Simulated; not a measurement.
# NbB2 (P6/mmm): cost and accuracy of phonon frequencies, part 2 of 2

Which level is worth its cost for the vibrations of NbB2 (P6/mmm)?

DFT PBEsol, scalar-relativistic, plane waves, PAW (the session's first sound run).

So far. Step 3 (Tight relaxation): The forces vanish by symmetry and the pressure is 0.001 GPa, within the tolerances set. The cell now holds 9.10 Å³/atom.

The database entry behind the starting cell differs from later determinations by our own check (an axis about 1.2 % long against later determinations), so it need not match the best structure at ambient conditions.

### 4. Phonons at this level, cutoff 420 eV, level PBEsol, PAW

Phonons at the base level, against which the other rungs are read.

The input, input.yaml:

```yaml
crystal:
  lattice:
    - [3.0950050874, 0.0, 0.0]
    - [-1.5475025437, 2.6803530306, 0.0]
    - [0.0, 0.0, 3.2900401785]
  atoms:
    - { symbol: Nb, position: [0.0, 0.0, 0.0] }
    - { symbol: B, position: [0.3333333333, 0.6666666667, 0.5] }
    - { symbol: B, position: [0.6666666667, 0.3333333333, 0.5] }
kpoints:
  mp_grid: { grid: [15, 15, 12] }
hamiltonian:
  xc: pbesol
scf:
  occupations: { method: methfessel_paxton, width: 0.2 }
output:
  eigenvalues: true
phonons:
  method: dfpt
```

Launch:

```bash
$ dft run input.yaml --threads 4 --pin off --max-ram 16384MiB --backend cpu --events-out ev --progress --plain --runs-dir out
```

Numbers of over 12 decimals in the logs are rounded to 6 here.

The log of the run:

```text
zone centre: on kpoints.mp_grid the ground state, and the responses unless they are solved on pairs of k-points, stand on 448 of the mesh's 2700 k-points, reduced under 4 symmetry operations, with k and −k counted as one. Each operation leaves every solved displacement unchanged or reverses it
[...]
Crystal: 3 atoms, lattice volume = 27.293 Å³
Basis set: ecut = 420 eV, 551 PW (Γ), exchange–correlation on 48×48×48 points (8 copies of the dense FFT grid, shifted against one another)
Bands: 14, of which v1, the nominal top of the filled ones, is band 10 counted from 1 (9 counted from 0)
Symmetry: 24 space group operations
k-points: 448 of 2700 (irreducible under 4 space group operations, time reversal used)
[...]
SCF iter   1: F=—  HF=-4803.155807 eV  |F-HF|=—  |Δ(HF+E_count)|=         —  Δρ=4.71e-3  dr2=8.47e-3  ethr=1.77e-3  ⟨swp⟩=5.2  Hψ=31812  notcnv=0
[...]
SCF iter   8: F=-4803.153329 eV  HF=-4803.153329 eV  |F-HF|=0.00e0  |Δ(HF+E_count)|=  1.27e-11  S|Δr|=    0.00e0  Δρ=5.36e-8  dr2=2.38e-13  ethr=1.00e-12  ⟨swp⟩=5.9  Hψ=25127  notcnv=0
SCF 1 converged in 8 iterations: F = -4803.153329 eV  dr2 = 2.38e-13
[...]
DFPT response loops at Γ: preconditioner auto → Kerker (q_TF=auto, 2.568 Å⁻¹) (partly filled bands, converged f_vac=0.000); β = 1.00, the filter's whole step (`scf.mixing.beta` (0.50) is not read by the response loops under this deck's `scf.mixing.preconditioner`; to damp them name `kerker` or `kerker_dos`, under which they read `scf.mixing.beta`, and type it under 1.00, their step now; both keys bind the ground state too); Broyden in place of MSR1
SCF converged after 8 iterations
[...]
Free energy (F): -4803.153329 eV
[...]
Internal energy: -4803.153700 eV  (E = F + TS)
E sigma→0 (E₀):  -4803.153422 eV
Entropy (-TS):   0.000371 eV (0.124 meV/atom)
Fermi energy:    18.665445 eV
[...]
--- Band table (eV; the first three rows and the last of 448) ---
  k-point 0: bands = [... 6 lower, 14.2396, 14.2954, 15.5447, 19.9273, 19.9273, 21.8798, 21.8798, 22.9086]
  k-point 1: bands = [... 6 lower, 14.3192, 14.3192, 15.9491, 19.4665, 19.4665, 21.6239, 21.6239, 22.9625]
  k-point 2: bands = [... 6 lower, 14.5567, 14.5567, 16.6795, 18.6345, 18.6345, 20.9455, 20.9455, 22.9411]
  k-point 447: bands = [... 6 lower, 12.6380, 13.4020, 14.3422, 20.5922, 21.5465, 21.9438, 23.6410, 25.7587]
--- Phonons (Γ-DFPT): 4 representative perturbations + reference, on 448 of 2700 k-points (Σ response iterations 12) ---
  k mesh reduced under 4 symmetry operations, with k and −k counted as one. Each operation leaves every solved displacement unchanged or reverses it
  ASR residual: 3.113e-5 → 0.000e0 eV/Å²; symmetrization residual: 1.780e-6 eV/Å²
  ASR residual per site (eV/Å²): 3.11e-5 6.42e-6 6.42e-6
  Γ frequencies (cm⁻¹): 0.00 0.00 0.00 426.35 426.35 487.20 550.87 805.41 805.41
  non-analytic LO–TO correction: not included (Born effective charges unavailable; polar crystals: no LO–TO splitting at Γ)
```

Wall time 16 s (4 threads of Arm Neoverse V2, shared host); peak memory 0.79 GiB; 59 s of CPU time.

Reading the cycles: dr2 is the Hartree energy of the density residual (eV), the measure of convergence; HF is the Harris–Foulkes estimate of the energy, which meets the free energy F at convergence.

This step gave:

| Item | Value |
| --- | --- |
| sum-rule residual before enforcement | 3.11e-5 eV/Å² |
| point group | 6/mmm |
| highest optical mode at the zone centre (no LO-TO term) | 805.4 cm⁻¹ |
| lowest optical zone-centre mode | 426.4 cm⁻¹ |

Patterns of degenerate modes are one choice out of their space. The modes at Γ (shares of kinetic energy by element, %):

| mode | frequency (cm⁻¹) | symmetry | Nb % | B % |
| --- | --- | --- | --- | --- |
| 1 | 0.0 | acoustic | 81 | 19 |
| 2 | 0.0 | acoustic | 81 | 19 |
| 3 | 0.0 | acoustic | 81 | 19 |
| 4 | 426.4 | E1u | 19 | 81 |
| 5 | 426.4 | E1u | 19 | 81 |
| 6 | 487.2 | A2u | 19 | 81 |
| 7 | 550.9 | B1g | 0 | 100 |
| 8 | 805.4 | E2g | 0 | 100 |
| 9 | 805.4 | E2g | 0 | 100 |

Displacements in mode 4 (426.4 cm⁻¹), the largest set to 1:
```
Nb1 -0.23  0.00  0.00
B2   1.00  0.00  0.00
B3   1.00  0.00  0.00
```

Displacements in mode 9 (805.4 cm⁻¹), the largest set to 1:
```
Nb1  0.00  0.00  0.00
B2   1.00  0.00  0.00
B3  -1.00  0.00  0.00
```

Acoustic zeros apart, the lowest mode solved is real, 426 cm⁻¹.

### 5. Relaxation at the next level, cutoff 420 eV, level LDA, PAW

LDA is the simplest rung. It overbinds, so a smaller cell is to be expected. The cell is relaxed at this level first, starting from the base cell; the level goes from PBEsol, PAW to LDA, PAW.

This step: DFT LDA, scalar-relativistic, plane waves, PAW.

input.yaml, the sections that differ from step 4:

```yaml
hamiltonian:
  xc: lda
output:
  forces: true
  stress: true
  eigenvalues: true
  write_density: true
  write_potential: true
  elf: true
  volumetric_format: npy
relax:
  adjacent_minimum: "off"
  f_tol: 0.001
  max_steps: 60
  cell: { stress_tol: 0.01 }
# crystal, kpoints, scf: as in step 4
# phonons: removed
```

The log of the run:

```text
[...]
Crystal: 3 atoms, lattice volume = 27.293 Å³
Basis set: ecut = 420 eV, 551 PW (Γ)
Bands: 14, of which v1, the nominal top of the filled ones, is band 10 counted from 1 (9 counted from 0)
Symmetry: 24 space group operations
[...]
k-points: 189 of 2700
[...]
--- Relaxed structure (5 steps of the walk, 5 accepted, 2 SCFs on fresh bases) ---
[...]
cell:  # Å, volume = 26.8090 Å³
    - [3.073819, 0.0, 0]
    - [-1.536910, 2.662006, -5.455806136678366e-19]
    - [0, -6.69681239414696e-19, 3.276369]
  atoms:
    - { symbol: Nb, position: [0, 0, 0] }
    - { symbol: B, position: [0.333333, 0.666667, 0.500000] }
    - { symbol: B, position: [0.666667, 0.333333, 0.500000] }
[key lines of the parts left out:]
SCF converged after 4 iterations
Free energy (F): -4744.497008 eV
Fermi energy:    18.852813 eV
P = ⅓ Tr σ = -0.0002 GPa (-0.002 kbar)
```

Run time: 7 s. Hardware: 4 threads; peak memory 0.38 GiB; 26 s of CPU time.

The steps of the relaxation:

| step | energy less that of the first step (eV) | largest force component (eV/Å) | pressure (GPa) | volume (Å³) |
| --- | --- | --- | --- | --- |
| 1 | 0.0000 | 0.0000 | -5.48 | 27.29 |
| 2 | -0.0087 | 0.0000 | 0.77 | 26.74 |
| 3 | -0.0092 | 0.0000 | -0.02 | 26.81 |
| 4 | -0.0092 | 0.0000 | 0.00 | 26.81 |
| 5* | -0.0086 | 0.0000 | -0.03 | 26.81 |
| 6 | -0.0086 | 0.0000 | 0.00 | 26.81 |
| 7* | -0.0086 | 0.0000 | 0.00 | 26.81 |

Relaxation steps marked * repeat the geometry before them on a plane-wave basis chosen anew for their cell, so energy and pressure can jump there.

Forces are held to the 24 operations that the run works with; a distortion that breaks them can't arise in this run.

| conventional cell, symmetrised | before | after | change |
| --- | --- | --- | --- |
| a (Å) | 3.095 | 3.074 | -0.7 % |
| b (Å) | 3.095 | 3.074 | -0.7 % |
| c (Å) | 3.290 | 3.276 | -0.4 % |
| volume (Å³/atom) | 9.10 | 8.94 | -1.8 % |

Final coordinates:

```xyz
3
Lattice="3.0738 0.0000 0.0000 -1.5369 2.6620 0.0000 0.0000 0.0000 3.2764" Properties=species:S:1:pos:R:3 pbc="T T T"
Nb    0.0000    0.0000    0.0000
B     0.0000    1.7747    1.6382
B     1.5369    0.8873    1.6382
```

Numbers from this step:

```yaml
pressure: -2.32e-4 GPa
volume_per_atom: 8.936 Å³
```

Electrostatic potential energy in the ab plane at fractional z = 0.500, with atoms of B within 0.2 Å of it. With pseudopotentials it is smooth inside the atoms' cores, unlike the true potential.

Ten even steps from '0' (-45 eV) to '9' (18 eV):
```
9999998888999999
9999976567999999
9998632236899999
9996300036999999
9973000037999999
9862000268999899
8852002588876678
8863336888633368
8876678885200258
9998999862000268
9999999730000379
9999999630003699
9999998632236899
9999999765679999
9999999888899999
9999999888999999
```
Columns run along a (3.1 Å; values clipped at the 3rd and 97th percentile), rows up along b (3.1 Å). Atoms in or near the plane, at fractional coordinates: B at (0.33, 0.67), B at (0.67, 0.33).

Valence density in the ab plane at fractional z = 0.500, with atoms of B within 0.2 Å of it. It is the smooth field of the valence electrons, not physical close to the nuclei.

Ten even steps from '_' (0.21 e/Å³) to '@' (0.83 e/Å³):
```
____..::--++##@@@@##++--::..____
__....--++##@@@@@@##++--....____
..::--++##%%%%%%%%##++--::......
::--++##%%**==**%%##++--::::..::
==++##%%**::::**%%##++==--------
**##@@%%==::==%%@@##**++++++++++
%%@@@@%%****%%@@@@%%############
%%@@@@%%%%%%@@@@%%@@@@%%%%%%@@@@
%%############%%@@@@%%****%%@@@@
**++++++++++**##@@%%==::==%%@@##
==--------==++##%%**::::**%%##++
::::..::::--++##%%**==**%%##++--
........::--++##%%%%%%%%##++--::
______....--++##@@@@@@##++--....
______..::--++##@@@@##++--::..__
______..::==**%%%%%%**==::..____
```
Columns run along a (3.1 Å), rows up along b (3.1 Å). Atoms in or near the plane, at fractional coordinates: B at (0.33, 0.67), B at (0.67, 0.33).

ELF in the ab plane at fractional z = 0.500, with atoms of B within 0.2 Å of it. It is the smooth field of the valence electrons, not physical close to the nuclei.

Ten even steps from '_' (0.00) to '@' (0.84):
```
::::--++**%%@@@@@@@@%%**++--::::
::--==**##############**==--::::
==++****++==----==++****++==----
++**##++--______--++##**++++==++
##%%##==________==##%%##********
@@@@##--______--##@@@@%%##**##%%
@@@@##--____--##@@@@@@##++++##@@
@@@@##==--==##@@@@@@##==--==##@@
@@@@##++++##@@@@@@##--____--##@@
@@%%##**##%%@@@@##--______--##@@
##********##%%##==________==##%%
++++==++++**##++--______--++##**
==----==++****++==----==++****++
::::::--==**##############**==--
::::::--++**%%@@@@@@@@%%**++--::
::::::==++##@@@@@@@@@@##++==::::
```
Columns run along a (3.1 Å), rows up along b (3.1 Å). Atoms in or near the plane, at fractional coordinates: B at (0.33, 0.67), B at (0.67, 0.33).

The volume is 8.94 Å³/atom, -1.8 % against the base level.

### 6. Phonons at this level, cutoff 420 eV, level LDA, PAW

Phonons at this level's own cell.

input.yaml, the sections that differ from step 5:

```yaml
crystal:
  lattice:
    - [3.0738194417, 0.0, 0.0]
    - [-1.5369097209, 2.6620057232, 0.0]
    - [0.0, 0.0, 3.2763691464]
  atoms:
    - { symbol: Nb, position: [0.0, 0.0, 0.0] }
    - { symbol: B, position: [0.3333333333, 0.6666666667, 0.5] }
    - { symbol: B, position: [0.6666666667, 0.3333333333, 0.5] }
output:
  eigenvalues: true
phonons:
  method: dfpt
# kpoints, hamiltonian, scf: as in step 5
# relax: removed
```

The log of the run:

```text
[...]
Crystal: 3 atoms, lattice volume = 26.809 Å³
Basis set: ecut = 420 eV, 551 PW (Γ), exchange–correlation on 48×48×48 points (8 copies of the dense FFT grid, shifted against one another)
Bands: 14, of which v1, the nominal top of the filled ones, is band 10 counted from 1 (9 counted from 0)
Symmetry: 24 space group operations
k-points: 448 of 2700 (irreducible under 4 space group operations, time reversal used)
[...]
k-point 2: bands = [... 6 lower, 14.6928, 14.6928, 16.8257, 18.8477, 18.8477, 21.1278, 21.1278, 23.3038]
  k-point 447: bands = [... 6 lower, 12.7830, 13.5855, 14.5017, 20.7926, 21.8136, 22.2739, 23.8998, 26.0517]
[...]
ASR residual: 4.628e-5 → 0.000e0 eV/Å²; symmetrization residual: 2.113e-6 eV/Å²
  ASR residual per site (eV/Å²): 4.63e-5 3.79e-6 3.79e-6
  Γ frequencies (cm⁻¹): 0.00 0.00 0.00 432.08 432.08 495.19 562.31 814.42 814.42
[...]
[key lines of the parts left out:]
SCF converged after 8 iterations
Free energy (F): -4744.497008 eV
Fermi energy:    18.852813 eV
```

Run time: 16 s. Hardware: 4 threads; peak memory 0.78 GiB; 59 s of CPU time.

The highest optical mode at the zone centre (no LO-TO term) is 814.4 cm⁻¹, +9.0 cm⁻¹ against the base run, at a volume -1.8 % from the base. Acoustic zeros apart, the lowest mode solved is real, 432 cm⁻¹.

### 7. Relaxation at the next level, cutoff 500 eV, level r2SCAN, PAW

The meta-GGA r2SCAN uses the kinetic energy density and often gives cells nearer experiment than a GGA. The cell is relaxed at this level first, starting from the base cell; the level goes from PBEsol, PAW to r2SCAN, PAW, with a cutoff of 500 eV.

This step: DFT r2SCAN, scalar-relativistic, plane waves, PAW.

The input, input.yaml:

```yaml
crystal:
  lattice:
    - [3.0950050874, 0.0, 0.0]
    - [-1.5475025437, 2.6803530306, 0.0]
    - [0.0, 0.0, 3.2900401785]
  atoms:
    - { symbol: Nb, position: [0.0, 0.0, 0.0] }
    - { symbol: B, position: [0.3333333333, 0.6666666667, 0.5] }
    - { symbol: B, position: [0.6666666667, 0.3333333333, 0.5] }
kpoints:
  mp_grid: { grid: [15, 15, 12] }
hamiltonian:
  xc: r2scan
scf:
  occupations: { method: methfessel_paxton, width: 0.2 }
output:
  forces: true
  stress: true
  eigenvalues: true
relax:
  adjacent_minimum: "off"
  f_tol: 0.001
  max_steps: 60
  cell: { stress_tol: 0.01 }
```

The log of the run:

```text
[...]
Crystal: 3 atoms, lattice volume = 27.293 Å³
Basis set: ecut = 500 eV, 719 PW (Γ), exchange–correlation on 96×96×96 points (64 copies of the dense FFT grid, shifted against one another)
Bands: 14, of which v1, the nominal top of the filled ones, is band 10 counted from 1 (9 counted from 0)
Symmetry: 24 space group operations
[...]
k-points: 189 of 2700
[...]
--- Relaxed structure (4 steps of the walk, 4 accepted, 1 SCFs on fresh bases) ---
[...]
cell:  # Å, volume = 27.6942 Å³
    - [3.101477, 0.0, 0]
    - [-1.550739, 2.685958, 6.225143021655095e-19]
    - [0, 7.641146679038429e-19, 3.324455]
  atoms:
    - { symbol: Nb, position: [0, 0, 0.0] }
    - { symbol: B, position: [0.333333, 0.666667, 0.500000] }
    - { symbol: B, position: [0.666667, 0.333333, 0.500000] }
[key lines of the parts left out:]
SCF converged after 6 iterations
Free energy (F): -4879.000375 eV
Fermi energy:    18.587745 eV
P = ⅓ Tr σ = 0.0058 GPa (0.058 kbar)
```

The job ended after 9.6 s (4 threads; peak memory 0.45 GiB).

The steps of the relaxation:

| step | energy less that of the first step (eV) | largest force component (eV/Å) | pressure (GPa) | volume (Å³) |
| --- | --- | --- | --- | --- |
| 1 | 0.0000 | 0.0000 | 4.30 | 27.29 |
| 2 | -0.0055 | 0.0000 | -1.00 | 27.80 |
| 3 | -0.0061 | 0.0000 | -0.02 | 27.70 |
| 4 | -0.0061 | 0.0000 | 0.00 | 27.69 |
| 5* | -0.0063 | 0.0000 | 0.01 | 27.69 |

Relaxation steps marked * repeat the geometry before them on a plane-wave basis chosen anew for their cell, so energy and pressure can jump there.

Forces are held to the 24 operations that the run works with; a distortion that breaks them can't arise in this run.

| conventional cell, symmetrised | before | after | change |
| --- | --- | --- | --- |
| a (Å) | 3.095 | 3.101 | +0.2 % |
| b (Å) | 3.095 | 3.101 | +0.2 % |
| c (Å) | 3.290 | 3.324 | +1.0 % |
| volume (Å³/atom) | 9.10 | 9.23 | +1.5 % |

The relaxed structure:

```cif
data_structure
_symmetry_space_group_name_H-M 'P 1'
_symmetry_Int_Tables_number 1
_cell_length_a 3.1015
_cell_length_b 3.1015
_cell_length_c 3.3245
_cell_angle_alpha 90.000
_cell_angle_beta 90.000
_cell_angle_gamma 120.000
_cell_volume 27.69
loop_
_atom_site_label
_atom_site_type_symbol
_atom_site_fract_x
_atom_site_fract_y
_atom_site_fract_z
_atom_site_occupancy
Nb1 Nb 0.00000 0.00000 0.00000 1
B2 B 0.33333 0.66667 0.50000 1
B3 B 0.66667 0.33333 0.50000 1
```

Numbers from this step:

```yaml
pressure: 0.005845 GPa
volume_per_atom: 9.231 Å³
```

The volume is 9.23 Å³/atom, +1.5 % against the base level.

### 8. Phonons at this level, cutoff 500 eV, level r2SCAN, PAW

Phonons at this level's own cell.

input.yaml, the sections that differ from step 7:

```yaml
crystal:
  lattice:
    - [3.1014772802, 0.0, 0.0]
    - [-1.5507386401, 2.6859581139, 0.0]
    - [0.0, 0.0, 3.3244553319]
  atoms:
    - { symbol: Nb, position: [0.0, 0.0, 0.0] }
    - { symbol: B, position: [0.3333333333, 0.6666666667, 0.5] }
    - { symbol: B, position: [0.6666666667, 0.3333333333, 0.5] }
output:
  eigenvalues: true
phonons:
  method: dfpt
# kpoints, hamiltonian, scf: as in step 7
# relax: removed
```

The log of the run:

```text
[...]
Crystal: 3 atoms, lattice volume = 27.694 Å³
Basis set: ecut = 500 eV, 721 PW (Γ), exchange–correlation on 120×120×125 points (125 copies of the dense FFT grid, shifted against one another)
Bands: 14, of which v1, the nominal top of the filled ones, is band 10 counted from 1 (9 counted from 0)
Symmetry: 24 space group operations
k-points: 728 of 2700 (irreducible under 2 space group operations, time reversal used)
[...]
k-point 2: bands = [... 6 lower, 14.3731, 14.3731, 16.4869, 18.5946, 18.5946, 20.9202, 20.9202, 23.0009]
  k-point 727: bands = [... 6 lower, 11.6048, 13.5942, 16.0358, 17.1666, 19.0590, 21.7823, 23.9385, 25.1318]
[...]
ASR residual: 1.940e-4 → 0.000e0 eV/Å²; symmetrization residual: 3.578e-6 eV/Å²
  ASR residual per site (eV/Å²): 1.86e-4 1.94e-4 1.94e-4
  Γ frequencies (cm⁻¹): 0.00 0.00 0.00 418.57 418.57 478.68 548.06 798.52 798.52
[...]
[key lines of the parts left out:]
SCF converged after 9 iterations
Free energy (F): -4879.000377 eV
Fermi energy:    18.587744 eV
```

Run time: 98 s. Hardware: 4 threads; peak memory 1.5 GiB.

Patterns of degenerate modes are one choice out of their space. Modes at Γ, with each element's share of the kinetic energy:

| mode | frequency (cm⁻¹) | symmetry | Nb % | B % |
| --- | --- | --- | --- | --- |
| 1 | 0.0 | acoustic | 81 | 19 |
| 2 | 0.0 | acoustic | 81 | 19 |
| 3 | 0.0 | acoustic | 81 | 19 |
| 4 | 418.6 | E1u | 19 | 81 |
| 5 | 418.6 | E1u | 19 | 81 |
| 6 | 478.7 | A2u | 19 | 81 |
| 7 | 548.1 | B1g | 0 | 100 |
| 8 | 798.5 | E2g | 0 | 100 |
| 9 | 798.5 | E2g | 0 | 100 |

The highest optical mode at the zone centre (no LO-TO term) is 798.5 cm⁻¹, -6.9 cm⁻¹ against the base run, at a volume +1.5 % from the base. Acoustic zeros apart, the lowest mode solved is real, 419 cm⁻¹.

### 9. Side by side

Times are for 4 threads of Arm Neoverse V2, shared host. Results by setting:

| no. | level | highest optical mode at the zone centre (no LO-TO term) (cm⁻¹) | volume per atom (Å³) | lowest optical zone-centre mode (cm⁻¹) | time | memory (GiB) |
| --- | --- | --- | --- | --- | --- | --- |
| 1 | PBEsol, PAW | 805.4 | 9.098 | 426.4 | 16 s | 0.79 |
| 2 | LDA, PAW | 814.4 | 8.936 | 432.1 | 16 s | 0.78 |
| 3 | r2SCAN, PAW | 798.5 | 9.231 | 418.6 | 98 s | 1.5 |

### 10. The ladder

All rungs together, with their cost.

Cost is the CPU time of the rung's last relaxation and its phonon run. Ladder, by row:

| level | volume (Å³/atom) | gap on mesh (eV) | highest optical mode at Γ (cm⁻¹) | lowest solved mode, acoustic zeros apart (cm⁻¹) | highest frequency (cm⁻¹) | zero-point energy (eV/cell) | mean ε∞ | core-minutes |
| --- | --- | --- | --- | --- | --- | --- | --- | --- |
| PBEsol, PAW | 9.098 | 0 | 805.4 | 426.4 | – | – | – | 1.2 |
| LDA, PAW | 8.936 | 0 | 814.4 | 432.1 | – | – | – | 1.4 |
| r2SCAN, PAW | 9.231 | 0 | 798.5 | 418.6 | – | – | – | 6.9 |

### 11. Outcome

```yaml
highest_optical_mode_at_the_zone_centre_no_lo_to_term_pbesol_paw: 805 cm⁻¹
highest_optical_mode_at_the_zone_centre_no_lo_to_term_lda_paw: 814 cm⁻¹
highest_optical_mode_at_the_zone_centre_no_lo_to_term_r2scan_paw: 799 cm⁻¹
```

What this shows: By the CPU time of the phonon run, the cheapest rung within 2 % of the dearest one (r2SCAN, PAW, 799 cm⁻¹) in this frequency is PBEsol, PAW (805 cm⁻¹). Cost alone does not say which rung is right; that takes a measurement or a higher method. Across the rungs the highest optical mode at the zone centre (no LO-TO term) spans 799 cm⁻¹ (r2SCAN, PAW) to 814 cm⁻¹ (LDA, PAW), a spread of 2.0 % of the base value, while the cell spans 8.94 (LDA, PAW) to 9.23 Å³/atom (r2SCAN, PAW). Rung by rung, a larger cell goes with a softer mode, which suggests that volume drives much of the spread. The phonon runs cost from 59 s (PBEsol, PAW) to 6.3 min (r2SCAN, PAW) of CPU time. The lowest optical mode at Γ spans 419 cm⁻¹ (r2SCAN, PAW) to 432 cm⁻¹ (LDA, PAW). With no gap, or one that is small against the smearing, the frequencies hang on the k mesh and the smearing, most of all near Kohn anomalies. The phonon runs are without spin polarisation, although the cell has an odd electron count. These are harmonic frequencies at zero temperature: anharmonic shifts, linewidths and thermal expansion are left out.

[Logs are printed without paths, hosts, clocks, repeated set-up lines and the standing remarks that a program may print on its own settings, such as how far it seeks lower states.]

[Hosts, paths, dates, database ids (printed as entryN), source tags and the programs' standing remarks are cut or masked in the printed files.]
